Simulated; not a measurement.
# V_Al-V_O in Al2O3 (R-3c), charge −1

One charge state (−1) of a complex in Al2O3 (R-3c), run in a cell of 80 host atoms with 1 Al and 1 O taken out.

Program: an electronic-structure code. Level of theory: plane-wave PAW DFT, PBEsol; relaxation and single points of a defect supercell at fixed charge in a uniform background. Results are calculated unless marked as measured.

## Step 1: Starting point

The cell holds 78 atoms: 31 Al and 47 O. Its edges and angles: a = 10.278 Å, b = 10.278 Å, c = 10.278 Å, α = 55.3°, β = 55.3°, γ = 55.3°. It derives from Al2O3 (space group R-3c). Nearest the centre at fractional (0.526, 0.352, 0.449): O17 at 2.13 Å, O46 at 2.19 Å, Al51 at 2.24 Å, O19 at 2.24 Å, O25 at 2.24 Å, Al40 at 2.47 Å, Al52 at 2.69 Å, O15 at 2.75 Å. The cell carries charge −1.

Screening for the image-charge correction: ε∞ = (3.29, 3.29, 3.26), ε0 = (9.66, 9.66, 11.75), from a response run on this crystal (DFPT, PBEsol) at that run's own cell.

The cell's shortest repeat is 9.5 Å.

The total moment is held at 2 μB.

## Step 2: Relaxing the atoms, PBEsol

Each atom starts 0.05 Å or so off its site in a random direction. Forces are taken at one point at (¼, ¼, ¼). The cell holds 1 electron more than the neutral one, with a uniform background that keeps it neutral on the whole. The moment is locked at 2 μB to get this spin state; other moments, where tried, are runs of their own.

File qm1_M2.relax/input.yaml:

```yaml
crystal:
  lattice:
    - [4.77330533, 2.75586912, 8.67524507]
    - [-4.77330533, 2.75586912, 8.67524507]
    - [0.0, -5.51173823, 8.67524507]
  atoms:
    - { symbol: Al, position: [0.3239766, 0.3239766, 0.3239766] }
    - { symbol: Al, position: [0.0739766, 0.0739766, 0.0739766] }
    - { symbol: Al, position: [0.1760234, 0.1760234, 0.1760234] }
    - { symbol: O, position: [0.22208415, 0.02791585, 0.375] }
    - { symbol: O, position: [0.47208415, 0.125, 0.27791585] }
    - { symbol: O, position: [0.02791585, 0.375, 0.22208415] }
    - { symbol: O, position: [0.375, 0.22208415, 0.02791585] }
    - { symbol: O, position: [0.125, 0.27791585, 0.47208415] }
    - { symbol: O, position: [0.27791585, 0.47208415, 0.125] }
    - { symbol: Al, position: [0.3239766, 0.3239766, 0.8239766] }
    - { symbol: Al, position: [0.4260234, 0.4260234, 0.9260234] }
    - { symbol: Al, position: [0.0739766, 0.0739766, 0.5739766] }
    - { symbol: Al, position: [0.1760234, 0.1760234, 0.6760234] }
    - { symbol: O, position: [0.22208415, 0.02791585, 0.875] }
    - { symbol: O, position: [0.47208415, 0.125, 0.77791585] }
    - { symbol: O, position: [0.02791585, 0.375, 0.72208415] }
    - { symbol: O, position: [0.375, 0.22208415, 0.52791585] }
    - { symbol: O, position: [0.125, 0.27791585, 0.97208415] }
    - { symbol: O, position: [0.27791585, 0.47208415, 0.625] }
    - { symbol: Al, position: [0.3239766, 0.8239766, 0.3239766] }
    - { symbol: Al, position: [0.4260234, 0.9260234, 0.4260234] }
    - { symbol: Al, position: [0.0739766, 0.5739766, 0.0739766] }
    - { symbol: Al, position: [0.1760234, 0.6760234, 0.1760234] }
    - { symbol: O, position: [0.22208415, 0.52791585, 0.375] }
    - { symbol: O, position: [0.47208415, 0.625, 0.27791585] }
    - { symbol: O, position: [0.02791585, 0.875, 0.22208415] }
    - { symbol: O, position: [0.375, 0.72208415, 0.02791585] }
    - { symbol: O, position: [0.125, 0.77791585, 0.47208415] }
    - { symbol: O, position: [0.27791585, 0.97208415, 0.125] }
    - { symbol: Al, position: [0.3239766, 0.8239766, 0.8239766] }
    - { symbol: Al, position: [0.4260234, 0.9260234, 0.9260234] }
    - { symbol: Al, position: [0.0739766, 0.5739766, 0.5739766] }
    - { symbol: Al, position: [0.1760234, 0.6760234, 0.6760234] }
    - { symbol: O, position: [0.22208415, 0.52791585, 0.875] }
    - { symbol: O, position: [0.47208415, 0.625, 0.77791585] }
    - { symbol: O, position: [0.02791585, 0.875, 0.72208415] }
    - { symbol: O, position: [0.375, 0.72208415, 0.52791585] }
    - { symbol: O, position: [0.125, 0.77791585, 0.97208415] }
    - { symbol: O, position: [0.27791585, 0.97208415, 0.625] }
    - { symbol: Al, position: [0.8239766, 0.3239766, 0.3239766] }
    - { symbol: Al, position: [0.9260234, 0.4260234, 0.4260234] }
    - { symbol: Al, position: [0.5739766, 0.0739766, 0.0739766] }
    - { symbol: Al, position: [0.6760234, 0.1760234, 0.1760234] }
    - { symbol: O, position: [0.72208415, 0.02791585, 0.375] }
    - { symbol: O, position: [0.97208415, 0.125, 0.27791585] }
    - { symbol: O, position: [0.52791585, 0.375, 0.22208415] }
    - { symbol: O, position: [0.875, 0.22208415, 0.02791585] }
    - { symbol: O, position: [0.77791585, 0.47208415, 0.125] }
    - { symbol: Al, position: [0.8239766, 0.3239766, 0.8239766] }
    - { symbol: Al, position: [0.9260234, 0.4260234, 0.9260234] }
    - { symbol: Al, position: [0.5739766, 0.0739766, 0.5739766] }
    - { symbol: Al, position: [0.6760234, 0.1760234, 0.6760234] }
    - { symbol: O, position: [0.72208415, 0.02791585, 0.875] }
    - { symbol: O, position: [0.97208415, 0.125, 0.77791585] }
    - { symbol: O, position: [0.52791585, 0.375, 0.72208415] }
    - { symbol: O, position: [0.875, 0.22208415, 0.52791585] }
    - { symbol: O, position: [0.625, 0.27791585, 0.97208415] }
    - { symbol: O, position: [0.77791585, 0.47208415, 0.625] }
    - { symbol: Al, position: [0.8239766, 0.8239766, 0.3239766] }
    - { symbol: Al, position: [0.9260234, 0.9260234, 0.4260234] }
    - { symbol: Al, position: [0.5739766, 0.5739766, 0.0739766] }
    - { symbol: Al, position: [0.6760234, 0.6760234, 0.1760234] }
    - { symbol: O, position: [0.72208415, 0.52791585, 0.375] }
    - { symbol: O, position: [0.97208415, 0.625, 0.27791585] }
    - { symbol: O, position: [0.52791585, 0.875, 0.22208415] }
    - { symbol: O, position: [0.875, 0.72208415, 0.02791585] }
    - { symbol: O, position: [0.625, 0.77791585, 0.47208415] }
    - { symbol: O, position: [0.77791585, 0.97208415, 0.125] }
    - { symbol: Al, position: [0.8239766, 0.8239766, 0.8239766] }
    - { symbol: Al, position: [0.9260234, 0.9260234, 0.9260234] }
    - { symbol: Al, position: [0.5739766, 0.5739766, 0.5739766] }
    - { symbol: Al, position: [0.6760234, 0.6760234, 0.6760234] }
    - { symbol: O, position: [0.72208415, 0.52791585, 0.875] }
    - { symbol: O, position: [0.97208415, 0.625, 0.77791585] }
    - { symbol: O, position: [0.52791585, 0.875, 0.72208415] }
    - { symbol: O, position: [0.875, 0.72208415, 0.52791585] }
    - { symbol: O, position: [0.625, 0.77791585, 0.97208415] }
    - { symbol: O, position: [0.77791585, 0.97208415, 0.625] }
  host:
    repeats: [2, 2, 2]
    atoms:
      - { symbol: Al, position: [0.6479532, 0.6479532, 0.6479532] }
      - { symbol: Al, position: [0.8520468, 0.8520468, 0.8520468] }
      # ... 8 more atoms of the perfect host
total_charge: -1
basis:
  ecutwfc: 420
  xc_grid: 2
hamiltonian:
  xc: pbesol
  pseudopotentials: { kind: paw, paw: { folder: soft_1 }, xc_functional: pbe }
kpoints:
  mp_grid: { grid: [1, 1, 1], shift: [0.25, 0.25, 0.25] }
magnetization:
  spin_polarized: true
  initial_magnetization: 2
  spin_locking: { lock_magnetization: hard }
scf:
  occupations: { method: fixed }
  max_iter: 80
output:
  forces: true
  charged_corrections:
    epsilon: [3.29, 3.29, 3.26]
    static_epsilon: [9.66, 9.66, 11.75]
    defect_position: [0.525512, 0.35197, 0.449054]
relax:
  f_tol: 0.02
  max_steps: 80
  random_displacement: { amplitude: 0.05, seed: 6138 }
checkpoint:
  write: "../qm1_M2.relax.run"
  compress: false
  write_wavefunctions: true
  write_every: 100000
```

On the command line:

```console
$ dft run input.yaml --threads 4 --pin off --max-ram 7536MiB --backend cpu --events-out ev --progress --plain --runs-dir out
```

Numbers of over 12 decimals in the logs are rounded to 6 here.

Log:

```text
[... repeated set-up lines and file paths are left out, and long positions are rounded to six places ...]
Engine: dft, aarch64-unknown-linux-gnu
Pseudopotentials: kind: paw
Pseudopotential: Al, paw, valence charge 3, recommended cutoff 420 eV (normal), soft_1/Al.paw
Pseudopotential: O, paw, valence charge 6, recommended cutoff 420 eV (normal), soft_1/O.paw
Functional definition: PBEsol
  exchange = pbesol_x
  correlation = pbesol_c
Crystal: 78 atoms, lattice volume = 684.717 Å³
Basis set: ecut = 420 eV, 13355 PW (Γ), exchange–correlation on 144×144×144 points (8 copies of the dense FFT grid, shifted against one another)
Bands: 267, of which v1, the nominal top of the filled ones, is band 188 counted from 1 (187 counted from 0)
Symmetry: 1 space group operations
k-points: 1
Non-local potential: Al, projectors of the file, l = 0: 2, l = 1: 2, l = 2: 1
Non-local potential: O, projectors of the file, l = 0: 2, l = 1: 2, l = 2: 1
PAW form: soft (Blöchl's): semilocal exchange-correlation on the pseudo side does not see the compensation charge
PAW frozen core: Al, regenerated for the run's functional, and the local potential with it (the file was generated under x = pbe(κ = 0.804, μ = 0.219515), c = pbe(β = 0.066725))
PAW frozen core: O, regenerated for the run's functional, and the local potential with it (the file was generated under x = pbe(κ = 0.804, μ = 0.219515), c = pbe(β = 0.066725))
PAW one-centre angular grid: Al, 110 points (default); XC on 64 Gauss nodes
PAW one-centre angular grid: O, 110 points (default); XC on 64 Gauss nodes
Initial density: superposition of atomic densities (chi_scale 0.1, normalization cell, long waves kept (reshape's long-wave potential 0.18 eV rms))
Starting moments: Σ|m| = 2 μB on 78 of 78 sites
Initial wavefunctions: pseudopotential atomic-orbital guess
Functional: x = pbesol(κ = 0.804, μ = 0.123457), c = pbesol(β = 0.046)
SCF iter   1: F=—  HF=-42743.429843 eV  |F-HF|=—  |Δ(HF+E_count)|=         —  Δρ=5.76e-2 (↑5.53e-2 ↓5.76e-2)  dr2=8.22e1  dr2_m=6.34e-1  M=2.000 μB ∫|m|=2.017 μB  β_m=0.30  ethr=3.10e-3  ⟨swp⟩=5.0  Hψ=1616  notcnv=0  defer=150
preconditioner: auto → Resta (q_TF=auto, 2.469 Å⁻¹)  ε∞=3.3  [insulator: Δε(μ)=0.120 eV  Ē_g=17.963 eV  n_scr=174 (ndim 8)  ℏωp=27.5 eV  f_vac=0.000  ε∞_Penn≈3.3]
spin=Collinear: Resta preconditioning applied to the charge; magnetization (m = ρ↑ − ρ↓) channel mixes plain (no charge-response kernel on spin).
SCF iter   2: F=—  HF=-42726.938821 eV  |F-HF|=—  |Δ(HF+E_count)|=    1.65e1  Δρ=3.07e-2 (↑2.76e-2 ↓3.07e-2)  dr2=2.19e1  dr2_m=3.43e-1  M=2.000 μB ∫|m|=2.045 μB  β_m=0.42  ethr=3.10e-3  ⟨swp⟩=2.5  Hψ=899  notcnv=0  defer=153
SCF iter   3: F=—  HF=-42723.046335 eV  |F-HF|=—  |Δ(HF+E_count)|=    3.89e0  Δρ=3.07e-2 (↑1.50e-2 ↓3.07e-2)  dr2=1.12e1  dr2_m=7.98e-1  M=2.000 μB ∫|m|=2.081 μB  β_m=0.38  ethr=3.10e-3  ⟨swp⟩=3.0  Hψ=804  notcnv=0  defer=152
SCF iter   4: F=—  HF=-42721.578572 eV  |F-HF|=—  |Δ(HF+E_count)|=    1.47e0  Δρ=1.60e-2 (↑9.97e-3 ↓1.60e-2)  dr2=2.75e0  dr2_m=2.30e-1  M=2.000 μB ∫|m|=2.076 μB  β_m=0.48  ethr=2.98e-3  ⟨swp⟩=2.0  Hψ=705  notcnv=0  defer=153
SCF iter   5: F=—  HF=-42721.745264 eV  |F-HF|=—  |Δ(HF+E_count)|=   1.67e-1  Δρ=2.00e-2 (↑6.25e-3 ↓2.00e-2)  dr2=4.59e0  dr2_m=4.19e-1  M=2.000 μB ∫|m|=2.107 μB  β_m=0.38  ethr=7.30e-4  ⟨swp⟩=2.5  Hψ=764  notcnv=0  defer=154
SCF iter   6: F=—  HF=-42721.406224 eV  |F-HF|=—  |Δ(HF+E_count)|=   3.39e-1  Δρ=1.86e-2 (↑1.54e-3 ↓1.86e-2)  dr2=3.05e0  dr2_m=5.16e-1  M=2.000 μB ∫|m|=2.110 μB  β_m=0.33  ethr=7.30e-4  ⟨swp⟩=2.0  Hψ=629  notcnv=0  defer=154
SCF iter   7: F=—  HF=-42721.316703 eV  |F-HF|=—  |Δ(HF+E_count)|=   8.95e-2  Δρ=8.98e-3 (↑1.22e-3 ↓8.98e-3)  dr2=7.76e-1  dr2_m=1.12e-1  M=2.000 μB ∫|m|=2.097 μB  β_m=0.39  ethr=7.30e-4  ⟨swp⟩=2.0  Hψ=469  notcnv=0  defer=149
SCF iter   8: F=—  HF=-42721.283603 eV  |F-HF|=—  |Δ(HF+E_count)|=   3.31e-2  Δρ=2.67e-3 (↑9.29e-4 ↓2.67e-3)  dr2=6.85e-2  dr2_m=9.29e-3  M=2.000 μB ∫|m|=2.079 μB  β_m=0.51  ethr=2.06e-4  ⟨swp⟩=2.0  Hψ=388  notcnv=0  defer=149
SCF iter   9: F=—  HF=-42721.285172 eV  |F-HF|=—  |Δ(HF+E_count)|=   1.57e-3  Δρ=2.75e-3 (↑3.54e-4 ↓2.75e-3)  dr2=5.56e-2  dr2_m=1.20e-2  M=2.000 μB ∫|m|=2.085 μB  β_m=0.71  ethr=1.82e-5  ⟨swp⟩=2.5  Hψ=680  notcnv=0  defer=154
SCF iter  10: F=—  HF=-42721.291061 eV  |F-HF|=—  |Δ(HF+E_count)|=   5.89e-3  Δρ=3.97e-3 (↑5.62e-4 ↓3.97e-3)  dr2=1.35e-1  dr2_m=2.22e-2  M=2.000 μB ∫|m|=2.088 μB  β_m=0.48  ethr=1.48e-5  ⟨swp⟩=2.0  Hψ=627  notcnv=0  defer=154  recentre
SCF iter  11: F=—  HF=-42721.285897 eV  |F-HF|=—  |Δ(HF+E_count)|=   5.16e-3  Δρ=2.24e-3 (↑2.49e-4 ↓2.24e-3)  dr2=3.84e-2  dr2_m=7.93e-3  M=2.000 μB ∫|m|=2.086 μB  β_m=0.39  ethr=1.48e-5  ⟨swp⟩=2.0  Hψ=763  notcnv=0  defer=154
SCF iter  12: F=—  HF=-42721.285386 eV  |F-HF|=—  |Δ(HF+E_count)|=   5.11e-4  Δρ=7.42e-4 (↑8.43e-5 ↓7.42e-4)  dr2=4.36e-3  dr2_m=8.83e-4  M=2.000 μB ∫|m|=2.086 μB  β_m=0.57  ethr=1.02e-5  ⟨swp⟩=2.0  Hψ=396  notcnv=0  defer=152
SCF iter  13: F=—  HF=-42721.285889 eV  |F-HF|=—  |Δ(HF+E_count)|=   5.03e-4  Δρ=3.47e-4 (↑3.07e-5 ↓3.47e-4)  dr2=1.01e-3  dr2_m=1.84e-4  M=2.000 μB ∫|m|=2.087 μB  β_m=0.78  ethr=1.16e-6  ⟨swp⟩=2.0  Hψ=389  notcnv=0  defer=149
[...]
relax step   2: F+E_penalty+E_count = -42723.53132152 eV  Δ(F+E_penalty+E_count) = -2.245e0 eV  max|allowed force component| = 2.914e0 eV/Å  Δτ_max = 0.1163 Å  (13 SCF iters, dr2 threshold 1.00e-4 eV, accepted)
relax step   3: F+E_penalty+E_count = -42724.85420689 eV  Δ(F+E_penalty+E_count) = -1.323e0 eV  max|allowed force component| = 4.072e-1 eV/Å  Δτ_max = 0.1565 Å  (17 SCF iters, dr2 threshold 1.00e-4 eV, accepted)
relax step   4: F+E_penalty+E_count = -42724.91431149 eV  Δ(F+E_penalty+E_count) = -6.010e-2 eV  max|allowed force component| = 1.641e-1 eV/Å  Δτ_max = 0.0312 Å  (11 SCF iters, dr2 threshold 1.04e-5 eV, accepted)
relax step   5: F+E_penalty+E_count = -42724.92389610 eV  Δ(F+E_penalty+E_count) = -9.585e-3 eV  max|allowed force component| = 7.064e-2 eV/Å  Δτ_max = 0.0172 Å  (12 SCF iters, dr2 threshold 1.68e-6 eV, accepted)
relax step   6: F+E_penalty+E_count = -42724.92630300 eV  Δ(F+E_penalty+E_count) = -2.407e-3 eV  max|allowed force component| = 2.516e-2 eV/Å  Δτ_max = 0.0080 Å  (10 SCF iters, dr2 threshold 8.10e-7 eV, accepted)
[...]
relax step   7: F+E_penalty+E_count = -42724.92658353 eV  Δ(F+E_penalty+E_count) = -2.805e-4 eV  max|allowed force component| = 1.938e-2 eV/Å  Δτ_max = 0.0045 Å  (10 SCF iters, accepted)
NSCF: frozen V_eff on 1 k-points
the band table was solved once a step of the walk had ended and its energy, with any forces and stress, was formed, with the checks that follow a solve (2803 applications of the Hamiltonian). They found nothing against the state; [...]
SCF converged after 10 iterations
Stability checked in part: among states of this total moment the steps that led to this state did not find it unstable. No probe was made; neither looks for a lower state of another moment (fixed_total_moment; see scf.lower_state_search)
Magnetization: 2.0000 μB (189.0000 up, 187.0000 down)
Absolute magnetization: 2.0947 μB (∫|ρ↑−ρ↓|, with the PAW one-centre terms)
Spin contamination: 0.0031 ħ² per cell (⟨S²⟩ above its minimum at these occupations)
Per-site moments (μB) at R_I (Å): [(-0.000288312, 0.764138), (0.000242493, 0.763919), (0.000319251, 0.766329), [... 75 left out ...]
Free energy (F): -42724.926584 eV
Harris-Foulkes:  -42724.926584 eV  (|F-HF|=1.16e-9)
Internal energy: -42724.926584 eV  (E = F + TS)
E sigma→0 (E₀):  -42724.926584 eV
Fermi energy:    8.919570 (↑ 10.134032, ↓ 7.580386) eV
--- Per-component energies (eV) ---
  E_band       = 310.250878
  E_kinetic    = 8899.626169
  E_local      = -16135.906944  (includes V_loc(G=0)·N_el)
  E_nonlocal   = 2770.281822
  E_hartree    = 6125.991122
  E_xc         = -4574.076854
  E_vxc        = -5296.668444  (∫ρ·V_xc dr)
  E_paw        = -21565.619763  (= ΣΔE_a)
  E_vpaw       = -2179.101399  (= ΣTr[D̂ρ^β])
  E_aug_tail   = 0.037213  (compensation charges beyond the density's cutoff)
  E_ewald      = -18247.511192
  E_core_change = 2.251843  (= ΣΔE_core)
  E_smearing   = -0.000000  (= −TS)
  E_closure    = 0.000000  (closes the sum)
  E_deformation_potential = -18.050597  (in the stress; not in F)
  Σ components = -42724.926584   (vs F -42724.926584, Δ=0.00e0)
--- Forces (eV/Å), atoms counted from 1 ---
  atom   1  Al    -0.00336866     0.00278974     0.00298882
  atom   2  Al     0.00031553     0.00031934     0.00106666
  [... 12 atoms left out ...]
  atom  15  O     -0.00394240    -0.00086957     0.00050127
  [... 1 atom left out ...]
  atom  17  O      0.00635383    -0.00216848     0.00408441
  [... 1 atom left out ...]
  atom  19  O      0.00387253     0.00692151    -0.00285474
  [... 4 atoms left out ...]
  atom  24  O      0.00602909    -0.00474704     0.01001788
  atom  25  O     -0.00678710     0.01175577     0.00669817
  [... 14 atoms left out ...]
  atom  40  Al    -0.00430885    -0.00043526    -0.00560461
  [... 5 atoms left out ...]
  atom  46  O     -0.00488038     0.00015895    -0.00298990
  [... 1 atom left out ...]
  atom  48  O      0.00268264     0.00347900     0.00071656
  [... 2 atoms left out ...]
  atom  51  Al     0.00198758     0.00145768    -0.00011317
  atom  52  Al     0.00280163    -0.00021381    -0.00212325
  [... 26 atoms left out ...]
  max |Σ_I F_I| component: 6.34e-6 eV/Å
--- Charged-cell corrections in eV (Makov–Payne, q = -1.000 e, ε = [9.660, 9.660, 11.750]) ---
  F (periodic)     = -42724.926584  (uncorrected; the corrections below are reported, never added to it)
  E_corr1          = +0.228800  (monopole, q²α_M/2ε̄L, of the cell on which ε is isotropic)
  F Makov-Payne    = -42724.697784  (F + E_corr1; no measured alignment; for a localised charge, not one spread in a band: unchecked)
  no potential alignment in this run, which stands beside a crystal: run the host's input off dft write-host-input, and read the two finished runs by dft place-levels (neither reads a slab, a wire or a sheet, whose cell leaves a vacuum)
--- Band table (eV) ---
  k-point 0 ↑: bands = ["-11.9619", "-11.4423", "-11.0813", "-11.0173", [... 259 left out ...] "20.0342", "20.1280", "20.1993", "20.2277"]
  k-point 0 ↓: bands = ["-11.9406", "-11.4198", "-11.0663", "-11.0017", [... 259 left out ...] "20.0806", "20.1535", "20.2176", "20.2599"]
--- Relaxed structure (7 steps of the walk, 7 accepted, 0 SCFs on fresh bases) ---
  F+E_penalty+E_count = -42724.92658353 eV   max|allowed force component| = 1.938e-2 eV/Å
  atoms:
    - { symbol: Al, position: [0.331699, 0.331472, 0.331681] }
    - { symbol: Al, position: [0.073923, 0.074512, 0.073435] }
    [... 12 atoms left out ...]
    - { symbol: O, position: [0.474881, 0.127930, 0.771235] }
    [... 1 atom left out ...]
    - { symbol: O, position: [0.372856, 0.209049, 0.533300] }
    [... 1 atom left out ...]
    - { symbol: O, position: [0.262099, 0.478060, 0.639339] }
    [... 4 atoms left out ...]
    - { symbol: O, position: [0.208022, 0.533139, 0.370102] }
    - { symbol: O, position: [0.475358, 0.641370, 0.262354] }
    [... 14 atoms left out ...]
    - { symbol: Al, position: [0.827111, 0.324686, 0.322655] }
    [... 5 atoms left out ...]
    - { symbol: O, position: [0.533670, 0.369620, 0.211263] }
    [... 1 atom left out ...]
    - { symbol: O, position: [0.778611, 0.470360, 0.126267] }
    [... 2 atoms left out ...]
    - { symbol: Al, position: [0.564309, 0.075690, 0.574803] }
    - { symbol: Al, position: [0.679425, 0.172219, 0.680094] }
    [... 26 atoms left out ...]
```

The job ended after 2.3 min (4 threads of Arm Neoverse V2, shared host; peak memory 2.2 GiB).

Step by step:

```tsv
step	energy less that of the first step (eV)	largest force component (eV/Å)
1	0.0000	4.1953
2	-2.2454	2.9144
3	-3.5683	0.4072
4	-3.6284	0.1641
5	-3.6380	0.0706
6	-3.6404	0.0252
7	-3.6407	0.0194
```

The atoms that moved most (Å, from the sites as typed, ahead of the random displacement):

```tsv
atom	dx	dy	dz	length
Al1	0.002	0.000	0.200	0.200
O25	-0.062	0.140	0.036	0.158
O19	-0.103	-0.106	0.040	0.153
O24	-0.091	0.003	-0.118	0.150
Al61	0.012	-0.127	-0.002	0.128
Al32	0.099	0.080	-0.001	0.127
O17	0.053	-0.071	-0.084	0.122
O46	0.054	0.061	-0.090	0.121
```

The largest force component ends at 0.0194 eV/Å, within the tolerance of 0.02 eV/Å. The energy fell by 3.64 eV, counted from the randomly displaced start.

The atoms nearest to the centre after the run:

```tsv
atom	distance (Å)
O17	2.236
Al51	2.240
O46	2.301
O25	2.384
O19	2.388
Al40	2.494
O15	2.696
Al52	2.741
```

(Continued in part 2 of 2.)

[Logs are printed without paths, hosts, clocks, repeated set-up lines and the standing remarks that a program may print on its own settings, such as how far it seeks lower states.]

[Hosts, paths, dates, database ids (printed as entryN), source tags and the programs' standing remarks are cut or masked in the printed files.]

[A defect's name tells the site on which it was built; relaxed atoms can leave that site.]

[For some hosts the program warned that the k-mesh of the response run may be too coarse for force constants and the static dielectric constant; such warnings are not shown here.]
